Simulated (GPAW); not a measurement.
Consider Mo on a W site in NaWO3.

```cif
data_structure
_symmetry_space_group_name_H-M 'P 1'
_symmetry_Int_Tables_number 1
_cell_length_a 6.6857
_cell_length_b 6.6857
_cell_length_c 6.6857
_cell_angle_alpha 109.471
_cell_angle_beta 109.471
_cell_angle_gamma 109.471
_cell_volume 230.05
loop_
_atom_site_label
_atom_site_type_symbol
_atom_site_fract_x
_atom_site_fract_y
_atom_site_fract_z
_atom_site_occupancy
Mo1 Mo 0.49937 0.00039 0.00057 1
W2 W 0.49932 0.50030 0.50053 1
W3 W 0.99926 0.00005 0.50022 1
W4 W 0.99932 0.50005 0.00027 1
Na5 Na 0.99992 0.00004 0.00006 1
Na6 Na 0.00014 0.50034 0.50033 1
Na7 Na 0.49983 0.00001 0.50013 1
Na8 Na 0.49988 0.50016 0.00010 1
O9 O 0.24733 0.74825 0.00005 1
O10 O 0.24956 0.25084 0.50143 1
O11 O 0.74906 0.74948 0.49951 1
O12 O 0.75134 0.25276 0.00154 1
O13 O 0.49871 0.25165 0.25239 1
O14 O 0.49975 0.74911 0.74845 1
O15 O 0.99936 0.25000 0.75048 1
O16 O 0.99961 0.75051 0.25023 1
O17 O 0.24737 0.00010 0.74861 1
O18 O 0.24991 0.50059 0.25013 1
O19 O 0.75080 0.99996 0.25213 1
O20 O 0.74891 0.49997 0.75057 1
```

Absorber: atom 1, with 6 O at 1.94 Å (octahedral; the defect atom itself). Method: GPAW, PBE, excited-electron core hole (neutral cell), 20-atom cell with 6.7 Å between holes, 4×4×4 k points, dipole transitions, Gaussian full width 1.78 eV up to 4 eV, rising linearly to 3.5 eV at 25 eV, without spin-orbit coupling.

The database entry behind the starting cell is an old determination (1949), so it need not match the best structure at ambient conditions.

**Question.** What does the Mo L₃ edge look like?

Main maxima up to 27 eV above the zero (height): 0.8 eV (2.95), 3.4 eV (3.72), 8.4 eV (0.53), 16.0 eV (0.38) and 23.6 eV (0.38). At an L edge the dipole rule selects empty d (and weakly s) states on the absorber, and the strong line at the onset measures the empty part of its d band. 

The Mo L₃ spectrum (energy from the lowest empty level; intensity scaled to a mean of 1 over the first 20 eV):

```
E (eV)  intensity
  -2.0       0.04
  -1.0       0.72
   0.0       2.46
   1.0       2.91
   2.0       2.69
   3.0       3.55
   4.0       3.24
   5.0       1.43
   6.0       0.45
   7.0       0.39
   8.0       0.51
   9.0       0.48
  10.0       0.28
  11.0       0.16
  12.0       0.18
  13.0       0.25
  14.0       0.32
  15.0       0.36
  16.0       0.38
  17.0       0.36
  18.0       0.33
  19.0       0.30
  20.0       0.30
  21.0       0.31
  22.0       0.34
  23.0       0.37
  24.0       0.38
  25.0       0.34
  26.0       0.29
  27.0       0.25
```

Only the L₃ part is meant: spin–orbit coupling of the core level isn't computed and the L₂ copy isn't added. The script folds with a Gaussian, whereas the core hole's own line is a Lorentzian, so the onset is too steep and the first peak too high. The cell shows no gap over 0.35 eV; the host's own band filling, the defect's levels or the functional may be the cause. In so small a cell the defects form an ordered array, and no site is far from one. Lifetime broadening is put in by hand, and intensities beyond about 20 eV depend on it and on the partial waves; weight that the partial waves miss at high energy is lost.

What the underlying runs cost (GPAW, PBE, Na4MoW3O12, 20 atoms, k-mesh 3×3×3, cutoff 450 eV), all on 4 MPI ranks of Arm Neoverse V1, shared host:

| run | spectrum's k-mesh | empty bands | core hole | wall time |
| --- | --- | --- | --- | --- |
| SCF | – | – | – | 97 s |
| core-level spectrum | 4×4×4 | 129 | XCH | 6.2 min |

[Banner, clock and machine lines of the logs are left out without a mark of their own.]

[Logs are printed without paths, hosts, clocks, repeated set-up lines and the standing remarks that a program may print on its own settings, such as how far it seeks lower states.]

[Hosts, paths, dates, database ids (printed as entryN), source tags and the programs' standing remarks are cut or masked in the printed files.]

[Lists of maxima count a maximum above −3 eV only where it reaches 4 % of the highest in the window and stands out from its surroundings by 2 % of it (1.5 % where it reaches 55 %); shoulders and weaker maxima are passed over, and of the rest the first, up to two pre-edge ones and the few strongest are named.]
